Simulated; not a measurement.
**ZnO (P6_3mc):V_O, thermodynamic levels from a 72-atom cell**

Wanted: the transition levels of a vacancy in ZnO (P6_3mc), from a cell of 72 host atoms with 1 O taken out.

Calculated with an electronic-structure code; place-levels on r2SCAN runs: charge-transition levels and formation energies with image-charge correction and potential alignment at the atomic sites; PAW set soft_1.

### Step 1. Set-up

The cell holds 71 atoms: 36 Zn and 35 O. Its edges and angles: a = 9.996 Å, b = 9.996 Å, c = 10.737 Å, α = 90.0°, β = 90.0°, γ = 120.0°. It derives from ZnO (space group P6_3mc). Nearest the centre at fractional (0.556, 0.444, 0.440): Zn30 at 2.03 Å, Zn61 at 2.03 Å, Zn37 at 2.03 Å, Zn33 at 2.04 Å, O59 at 3.30 Å, O28 at 3.30 Å, O35 at 3.30 Å, O63 at 3.30 Å.

The host's dielectric constants go in as inputs: (5.30, 5.30, 5.34) for the electrons alone, (10.07, 10.07, 10.93) with the ions, from a response run on this crystal (DFPT, PBEsol) at that run's own cell.

The relaxed host is scaled by +3.0 % along all axes; the dielectric constants are those of the unstrained host.

The cell's shortest repeat is 10.0 Å.

### Step 2. What was run first

Levels follow from differences of total energies between charge states, each relaxed by itself.

Each atom starts 0.05 Å or so off its site in a random direction: a symmetric start keeps its symmetry, and would miss off-centre moves and Jahn–Teller distortions. Forces are taken at one point at (¼, ¼, ¼). The cell holds 1 electron more than the neutral one, with a uniform background that keeps it neutral on the whole. The electron count is odd, so at least one spin is unpaired; this run locks the moment at 1 μB.

The sampling was tested on the host first: at the k-points planned (1x1x1 shifted 0.25 0.25 0.25) its energy lies -0.007 eV an atom from the dense-mesh value, under the bound of 0.02 eV set for this test; that bounds the host's error, not the defect's.

One of the inputs; charge, spin and start change from state to state.

qm1_M1.relax/input.yaml reads:

```yaml
crystal:
  lattice:
    - [9.99582708, 0.0, 0.0]
    - [-4.99791354, 8.65664018, 0.0]
    - [0.0, 0.0, 10.73714951]
  atoms:
    - { symbol: Zn, position: [0.22222222, 0.11111111, 0.25020876] }
    - { symbol: Zn, position: [0.11111111, 0.22222222, 0.00020876] }
    - { symbol: O, position: [0.22222222, 0.11111111, 0.43994624] }
[... 2 atom lines left out ...]
    - { symbol: Zn, position: [0.11111111, 0.22222222, 0.50020876] }
[... 4 atom lines left out ...]
    - { symbol: O, position: [0.22222222, 0.44444444, 0.43994624] }
[... 15 atom lines left out ...]
    - { symbol: O, position: [0.55555556, 0.11111111, 0.43994624] }
    - { symbol: O, position: [0.44444444, 0.22222222, 0.18994624] }
[... 1 atom line left out ...]
    - { symbol: Zn, position: [0.44444444, 0.22222222, 0.50020876] }
[... 1 atom line left out ...]
    - { symbol: O, position: [0.44444444, 0.22222222, 0.68994624] }
    - { symbol: Zn, position: [0.55555556, 0.44444444, 0.25020876] }
[... 1 atom line left out ...]
    - { symbol: O, position: [0.44444444, 0.55555556, 0.18994624] }
    - { symbol: Zn, position: [0.55555556, 0.44444444, 0.75020876] }
    - { symbol: Zn, position: [0.44444444, 0.55555556, 0.50020876] }
[... 1 atom line left out ...]
    - { symbol: O, position: [0.44444444, 0.55555556, 0.68994624] }
[... 2 atom lines left out ...]
    - { symbol: O, position: [0.55555556, 0.77777778, 0.43994624] }
[... 10 atom lines left out ...]
    - { symbol: Zn, position: [0.77777778, 0.22222222, 0.50020876] }
[... 4 atom lines left out ...]
    - { symbol: O, position: [0.88888889, 0.44444444, 0.43994624] }
    - { symbol: O, position: [0.77777778, 0.55555556, 0.18994624] }
[... 1 atom line left out ...]
    - { symbol: Zn, position: [0.77777778, 0.55555556, 0.50020876] }
[... 1 atom line left out ...]
    - { symbol: O, position: [0.77777778, 0.55555556, 0.68994624] }
[... 2 atom lines left out ...]
    - { symbol: O, position: [0.88888889, 0.77777778, 0.43994624] }
[... 2 atom lines left out ...]
    - { symbol: Zn, position: [0.77777778, 0.88888889, 0.50020876] }
[... 1 atom line left out ...]
    - { symbol: O, position: [0.77777778, 0.88888889, 0.68994624] }
  host:
    repeats: [3, 3, 2]
    atoms:
      - { symbol: Zn, position: [0.66666667, 0.33333333, 0.50041752] }
      - { symbol: Zn, position: [0.33333333, 0.66666667, 0.00041752] }
      - { symbol: O, position: [0.66666667, 0.33333333, 0.87989248] }
      - { symbol: O, position: [0.33333333, 0.66666667, 0.37989248] }
total_charge: -1
basis:
  ecutwfc: 500
  xc_grid: 2
hamiltonian:
  xc: r2scan
  pseudopotentials: { kind: paw, paw: { folder: soft_1 } }
kpoints:
  mp_grid: { grid: [1, 1, 1], shift: [0.25, 0.25, 0.25] }
magnetization:
  spin_polarized: true
  initial_magnetization: 1
  spin_locking: { lock_magnetization: hard }
scf:
  occupations: { method: fixed }
  max_iter: 80
output:
  forces: true
  charged_corrections:
    epsilon: [5.3, 5.3, 5.34]
    static_epsilon: [10.07, 10.07, 10.93]
    defect_position: [0.555556, 0.444444, 0.439946]
relax:
  f_tol: 0.02
  max_steps: 80
  random_displacement: { amplitude: 0.05, seed: 8313 }
checkpoint:
  write: "../qm1_M1.relax.run"
  compress: false
  write_wavefunctions: true
  write_every: 100000
```

Started as:

```sh
> dft run input.yaml --threads 4 --pin off --max-ram 15073MiB --backend cpu --events-out ev --progress --plain --runs-dir out
```

Defect states can disperse in a cell of this size, so the energy is taken again at a 2×2×2 shifted mesh, on the relaxed structure.

The run of this state that the levels use, under r2SCAN:

qm1_M1.point/input.yaml reads:

```yaml
crystal:
  checkpoint: "../qm1_M1.relax.run"
  host: checkpoint
total_charge: -1
basis:
  ecutwfc: 500
  xc_grid: 2
hamiltonian:
  xc: r2scan
  pseudopotentials: { kind: paw, paw: { folder: soft_1 } }
kpoints:
  mp_grid: { grid: [2, 2, 2], shift: [0.5, 0.5, 0.5] }
magnetization:
  spin_polarized: true
  initial_magnetization: 1
  spin_locking: { lock_magnetization: hard }
scf:
  occupations: { method: fermi_dirac, width: 0.01 }
  max_iter: 80
output:
  forces: true
  eigenvalues: true
  charged_corrections:
    epsilon: [5.3, 5.3, 5.34]
    static_epsilon: [10.07, 10.07, 10.93]
    defect_position: [0.555556, 0.444444, 0.439946]
  eigenstates: { localisation: true }
  populations: true
  efg: {}
  band_densities: [{ bands: [v1, v1] }, { bands: [c1, c1] }]
  write_density: true
  write_potential: true
  volumetric_format: npy
checkpoint:
  read: "../qm1_M1.relax.run"
  write: "../qm1_M1.point.run"
  compress: false
  write_wavefunctions: false
  write_every: 100000
```

Relaxations under r2SCAN at one point at (¼, ¼, ¼); times on 4 threads of Arm Neoverse V2, shared host:

```
charge  moment (μB)  occupations    outcome  steps  largest displacement against the far atoms (Å)     time
    −1            1        fixed  converged      7                                            0.12  9.1 min
     0            0        fixed  converged      4                                            0.08  2.6 min
    +1            1        fixed  converged      7                                            0.41    9 min
    +2            0        fixed  converged      6                                            0.62  3.9 min
```

Single points under r2SCAN at a 2×2×2 shifted mesh; times on 4 threads of Arm Neoverse V2, shared host:

| charge | moment (μB) | occupations | outcome | time |
| --- | --- | --- | --- | --- |
| −1 | 1 | fermi-dirac | converged | 9.1 min |
| 0 | 0 | fermi-dirac | converged | 3.5 min |
| +1 | 1 | fermi-dirac | converged | 8 min |
| +2 | 0 | fermi-dirac | converged | 3 min |

Distances (Å) from the ideal centre to the nearest atoms after relaxation with r2SCAN:

| charge | moment (μB) | 1. | 2. | 3. | 4. | 5. | 6. |
| --- | --- | --- | --- | --- | --- | --- | --- |
| −1 | 1 | Zn 1.92 | Zn 1.93 | Zn 1.94 | Zn 1.95 | O 3.27 | O 3.27 |
| 0 | 0 | Zn 1.95 | Zn 1.96 | Zn 1.97 | Zn 1.97 | O 3.28 | O 3.28 |
| +1 | 1 | Zn 2.29 | Zn 2.31 | Zn 2.31 | Zn 2.45 | Zn 3.32 | O 3.33 |
| +2 | 0 | Zn 2.54 | Zn 2.55 | Zn 2.56 | Zn 2.66 | O 3.33 | O 3.33 |

### Step 3. Placing the levels, r2SCAN

A charged cell interacts with its images and the background, and its potential has another zero than the host's. place-levels removes the first by a point-charge model, screened by the static dielectric constant since the ions have relaxed around the charge, and the second by comparing potentials at atoms far from the defect.

The host is a run of the defect-free crystal in the same cutoffs, grids and k-points, so that basis and sampling errors cancel in part in the differences. The host is run in a cell of 4 atoms on a matching mesh. Its band edges are searched through the zone by a band path, so the gap is smaller than, or equal to, that on the mesh. Chemical potentials are energies per atom of O (O2 molecule), run with the same functional and cutoff.

levels.point.yaml reads:

```yaml
host:
  run: host.point.run
states: [qm1_M1.point.run, q0.point.run, qp1_M1.point.run, qp2.point.run]
geometry_from:
  qm1_M1.point.run: qm1_M1.relax.run
  q0.point.run: q0.relax.run
  qp1_M1.point.run: qp1_M1.relax.run
  qp2.point.run: qp2.relax.run
  host.point.run: host.relax.run
chemical_potentials:
  O:
    energy: -565.989614
    dataset: <sha256 of the dataset>
epsilon: [5.3, 5.3, 5.34]
static_epsilon: [10.07, 10.07, 10.93]
vertical:
  - { from: qm1_M1.point.run, to: qm1_M1.point_neutral.run }
  - { from: qp1_M1.point.run, to: qp1_M1.point_neutral.run }
  - { from: qp2.point.run, to: qp2.point_neutral.run }
```

Started as:

```sh
> dft place-levels levels.point.yaml -- --threads 4 --pin off --max-ram 15073MiB
```

Numbers of over 12 decimals in the logs are rounded to 6 here.

What it wrote:

```text
[... repeated set-up lines and file paths are left out, and long positions are rounded to six places ...]
(+2/+1) 1.544 eV above the valence edge, in the conduction band; not on the lower envelope
(+1/0) 1.393 eV above the valence edge, in the conduction band; not on the lower envelope
(0/-1) 1.137 eV above the valence edge (+2.412 eV without the band-filling correction), in the conduction band; not on the lower envelope
(+2/-1) 1.358 eV above the valence edge (+1.783 eV without the band-filling correction), in the conduction band: charges between them are lowest nowhere
formation energy of charge +2: +1.615 eV with the Fermi level at the valence edge
formation energy of charge +1: +3.159 eV with the Fermi level at the valence edge
formation energy of charge 0: +4.552 eV with the Fermi level at the valence edge
formation energy of charge -1: +5.689 eV with the Fermi level at the valence edge
vertical -1 to 0: no energy, since no alignment is typed
  the change from vertical[0].from (qm1_M1.point.run) to vertical[0].to (qm1_M1.point_neutral.run): by its potential at epsilon [5.3, 5.3, 5.34] it stands at 0.054 0.937 0.399, with an rms radius of about 7.1 Å (3.9 3.8 4.5 Å across the planes of the cell's [...]
vertical +1 to 0: no energy, since no alignment is typed
  the change from vertical[1].from (qp1_M1.point.run) to vertical[1].to (qp1_M1.point_neutral.run): by its potential at epsilon [5.3, 5.3, 5.34] it stands at 0.543 0.456 0.464, with an rms radius of about 4.1 Å (2.3 2.3 2.6 Å across the planes of the cell's [...]
vertical +2 to 0: no energy, since no alignment is typed
  the change from vertical[2].from (qp2.point.run) to vertical[2].to (qp2.point_neutral.run): by its potential at epsilon [5.3, 5.3, 5.34] it stands at 0.528 0.473 0.491, with an rms radius of about 5.1 Å (2.8 2.8 3.2 Å across the planes of the cell's [...]
  edges by r2scan, gap 1.099 eV; the host is sampled to repeats of 19.99 Å
  the defect's cells are sampled to repeats of 19.99 Å, like sampling
  charge +2: -139658.3636 eV with its correction of +0.491 eV, at epsilon [10.07, 10.07, 10.93], aligned at sites: -0.1611 eV, mean over 33 atomic sites at or beyond 5.00 Å from the defect at [0.5556, 0.4444, 0.4399], with -0.007134 for the charge's moments [...]
  charge +1: -139651.1752 eV with its correction of +0.112 eV, at epsilon [10.07, 10.07, 10.93], aligned at sites: -0.0911 eV, mean over 33 atomic sites at or beyond 5.00 Å from the defect at [0.5556, 0.4444, 0.4399], with -0.003849 for the charge's moments [...]
  charge 0: +0.000 eV for its dipole among its images, +0.000 omitted
  charge -1: -139636.0811 eV with its correction of +0.181 eV, at epsilon [10.07, 10.07, 10.93], aligned at sites: +0.0224 eV, mean over 33 atomic sites at or beyond 5.00 Å from the defect at [0.5556, 0.4444, 0.4399], with -0.001544 for the charge's moments [...]
  of states[3] (qp2.point.run): it parts from the run at its places by a charge that spreads by about 2.8 Å along one vector (1.5 Å or more is wide), by its potential at epsilon [5.3, 5.3, 5.34], taken for that of held ions (one typed too small widens it), [...]
  of states[2] (qp1_M1.point.run): it parts from the run at its places by a charge that spreads by about 2.3 Å along one vector (1.5 Å or more is wide), by its potential at epsilon [5.3, 5.3, 5.34], taken for that of held ions (one typed too small widens it), [...]
  of states[0] (qm1_M1.point.run): it parts from the run at its places by a charge that spreads by about 3.9 Å along one vector (1.5 Å or more is wide), by its potential at epsilon [5.3, 5.3, 5.34], taken for that of held ions (one typed too small widens it), [...]
  of vertical[0].from (qm1_M1.point.run): its moments are held at its close (magnetization.spin_locking), by a field of 0.152 eV a Bohr magneton, and its energy and levels are of the state that this holds: a run that lets them go can end lower; [...]
  of vertical[1].from (qp1_M1.point.run): its displacements don't fall off away from the defect: farther atoms stand 0.013 Å off the host's places. [...]
  of vertical[1].to (qp1_M1.point_neutral.run): its displacements don't fall off away from the defect: farther atoms stand 0.013 Å off the host's places. [...]
  of vertical[2].from (qp2.point.run): its displacements don't fall off away from the defect: farther atoms stand 0.018 Å off the host's places. [...]
  of vertical[2].to (qp2.point_neutral.run): its displacements don't fall off away from the defect: farther atoms stand 0.018 Å off the host's places. [...]
```

The job ended after 0.44 s (4 threads of Arm Neoverse V2, shared host).

Levels between the charges placed, in eV above the valence top:

```csv
,gap (eV),(+2/+1),(+1/0),(0/−1)
r2SCAN,1.10,1.54,1.39,1.14
```

Corrections by state:

```csv
charge,moment (μB),image terms and alignment (eV),band filling (eV),ε used,"over the lowest of its charge, as the program ranks them, band filling apart (eV)"
+2,0.0,0.491,-,"principal values (10.07, 10.07, 10.93)",0.000
+1,1.0,0.112,-,"principal values (10.07, 10.07, 10.93)",0.000
0,0.0,0.000,-,-,0.000
−1,1.0,0.181,-1.275,"principal values (10.07, 10.07, 10.93)",0.000
```

The charged structures listed were also run neutral, and place-levels reads from each pair, by the potential or the spins, how wide the charge is by which they differ; that can be the carrier of either run.

| charge | rms radius (Å) | spread where it is widest against the cell (Å) | wide from (Å) | reading |
| --- | --- | --- | --- | --- |
| +2 | 5.1 | 2.84 | 1.50 | wide |
| +1 | 4.1 | 2.29 | 1.50 | wide |
| −1 | 7.1 | 3.86 | 1.50 | wide |

The neutral runs of these pairs need not share the spin of the lowest neutral state, and very wide values only mean spread over the cell.

From the program's caveats on the states, each cut to its opening words:

- charge +2: it parts from the run at its places by a charge that spreads by about 2.8 Å along one vector (1.5 Å or more is wide), by its potential at epsilon [5.3, 5.3, [...]
- charge +2: its displacements don't fall off away from the defect: farther atoms stand 0.018 Å off the host's places
- charge +1 (1 μB): it parts from the run at its places by a charge that spreads by about 2.3 Å along one vector (1.5 Å or more is wide), by its potential at epsilon [5.3, 5.3, [...]
- charge +1 (1 μB): its displacements don't fall off away from the defect: farther atoms stand 0.013 Å off the host's places
- charge +1 (1 μB), −1 (1 μB): flagged: stability check not made
- charge −1 (1 μB): it parts from the run at its places by a charge that spreads by about 3.9 Å along one vector (1.5 Å or more is wide), by its potential at epsilon [5.3, 5.3, [...]
- charge −1 (1 μB): a band-filling correction moves a carrier to the host's band edge, which changes its energy by -1.275 eV
- charge −1 (1 μB): its alignment with the host at atomic sites is doubtful: the mean over the far sites moves by -0.0506 eV from their farther parts to their nearer, more than [...]
- charge −1 (1 μB): its moments are held at its close (magnetization.spin_locking), by a field of 0.152 eV a Bohr magneton, and its energy and levels are of the state that this [...]

The host's formation energy from the elements is -1.593 eV per atom at this strain; it sets how far the chemical potentials can move.

Formation energies (eV), O-rich (Δμ(O) = 0.00 eV, Δμ(Zn) = -3.19 eV):

```
charge  Fermi level at the valence top  at the conduction bottom
    +2                            1.61                      3.81
    +1                            3.16                      4.26
     0                            4.55                      4.55
    −1                            5.69                      4.59
```

Formation energies (eV), Zn-rich (Δμ(Zn) = 0.00 eV, Δμ(O) = -3.19 eV):

```csv
charge,Fermi level at the valence top,at the conduction bottom
+2,-1.57,0.63
+1,-0.03,1.07
0,1.37,1.37
−1,2.50,1.40
```

### Step 4. The same at the relaxations' own k-points

The relaxations' own energies give the levels at their sampling, for comparison.

levels.relax_mesh.yaml reads:

```yaml
host:
  run: host.relax.run
states: [qm1_M1.relax.run, q0.relax.run, qp1_M1.relax.run, qp2.relax.run]
chemical_potentials:
  O:
    energy: -565.989614
    dataset: <sha256 of the dataset>
```

Started as:

```sh
> dft place-levels levels.relax_mesh.yaml -- --threads 4 --pin off --max-ram 15073MiB
```

What it wrote:

```text
(+2/+1) 1.615 eV above the valence edge (+1.677 eV without the band-filling correction), in the conduction band; not on the lower envelope
[...]
formation energy of charge +2: +1.623 eV with the Fermi level at the valence edge
formation energy of charge +1: +3.238 eV with the Fermi level at the valence edge
formation energy of charge 0: +4.734 eV with the Fermi level at the valence edge
formation energy of charge -1: +5.869 eV with the Fermi level at the valence edge
  edges by r2scan, gap 1.105 eV; the host is sampled to repeats of 14.67 Å
[... the lines on each state left out ...]
```

Run time: 0.13 s. Hardware: 4 threads.

Levels between neighbouring charges, in eV above the valence top:

|  | gap (eV) | (+2/+1) | (+1/0) | (0/−1) |
| --- | --- | --- | --- | --- |
| one point at (¼, ¼, ¼) | 1.10 | 1.61 | 1.50 | 1.13 |
| a 2×2×2 shifted mesh | 1.10 | 1.54 | 1.39 | 1.14 |

Going from one point at (¼, ¼, ¼) to a 2×2×2 shifted mesh moves formation energies against the elements by up to 0.18 eV; band-filling terms, which differ between samplings, are in these energies.

### Step 5. Outcome

| Property | Result |
| --- | --- |
| gap of the host | 1.10 eV (r2SCAN) |
| level (plus 2/plus 1) | 1.54 eV above the valence top, past the conduction bottom, not a change between lowest states |
| level (plus 1/0) | 1.39 eV above the valence top, past the conduction bottom, not a change between lowest states |
| level (0/minus 1) | 1.14 eV above the valence top, past the conduction bottom, not a change between lowest states (2.41 eV above the valence top without the band-filling term) |
| lowest of the charges placed, just above the valence top (0.02 eV) | +2 |
| lowest of the charges placed, just below the conduction bottom (0.02 eV) | +2 |
| lowest formation energy at mid-gap of the charges run, O-rich | 2.71 eV |
| lowest formation energy at mid-gap of the charges run, Zn-rich | -0.47 eV |

Of the charges placed (−1, 0, +1 and +2), +2 is the lowest from 0.02 eV above the valence top to 0.02 eV below the conduction bottom, a gap of 1.10 eV. Charges above +2 were not placed, so these runs say nothing of levels that involve them. States placed: +2 at 0 μB; +1 at 1 μB; 0 at 0 μB; −1 at 1 μB. Other spin states or structures, where not listed, weren't placed. The program finds carriers beyond a band edge of the host and adds a band-filling term at charge −1 (-1.27 eV); steps to such a charge show no bound level, and a defect level inside a band would be read the same way. Going from one point at (¼, ¼, ¼) to a 2×2×2 shifted mesh moves formation energies against the elements by up to 0.18 eV; band-filling terms, which differ between samplings, are in these energies. The program doubts the alignment of potentials for at least one state, a sign that the cell is small. Limits: r2SCAN makes the gap too small and tends to spread out bound carriers; where a gas molecule sets a chemical potential or the host's formation energy, its binding is uncorrected; force components of up to 0.13 eV/Å remain in a run at the final settings.

[Logs are printed without paths, hosts, clocks, repeated set-up lines and the standing remarks that a program may print on its own settings, such as how far it seeks lower states.]

[Hosts, paths, dates, database ids (printed as entryN), source tags and the programs' standing remarks are cut or masked in the printed files.]

[Where a table of states has a column of steps, it counts the stored structures, which are thinned; the runs took as many ionic steps or more.]

[A defect's name tells the site on which it was built; relaxed atoms can leave that site.]

[For some hosts the program warned that the k-mesh of the response run may be too coarse for force constants and the static dielectric constant; such warnings are not shown here.]
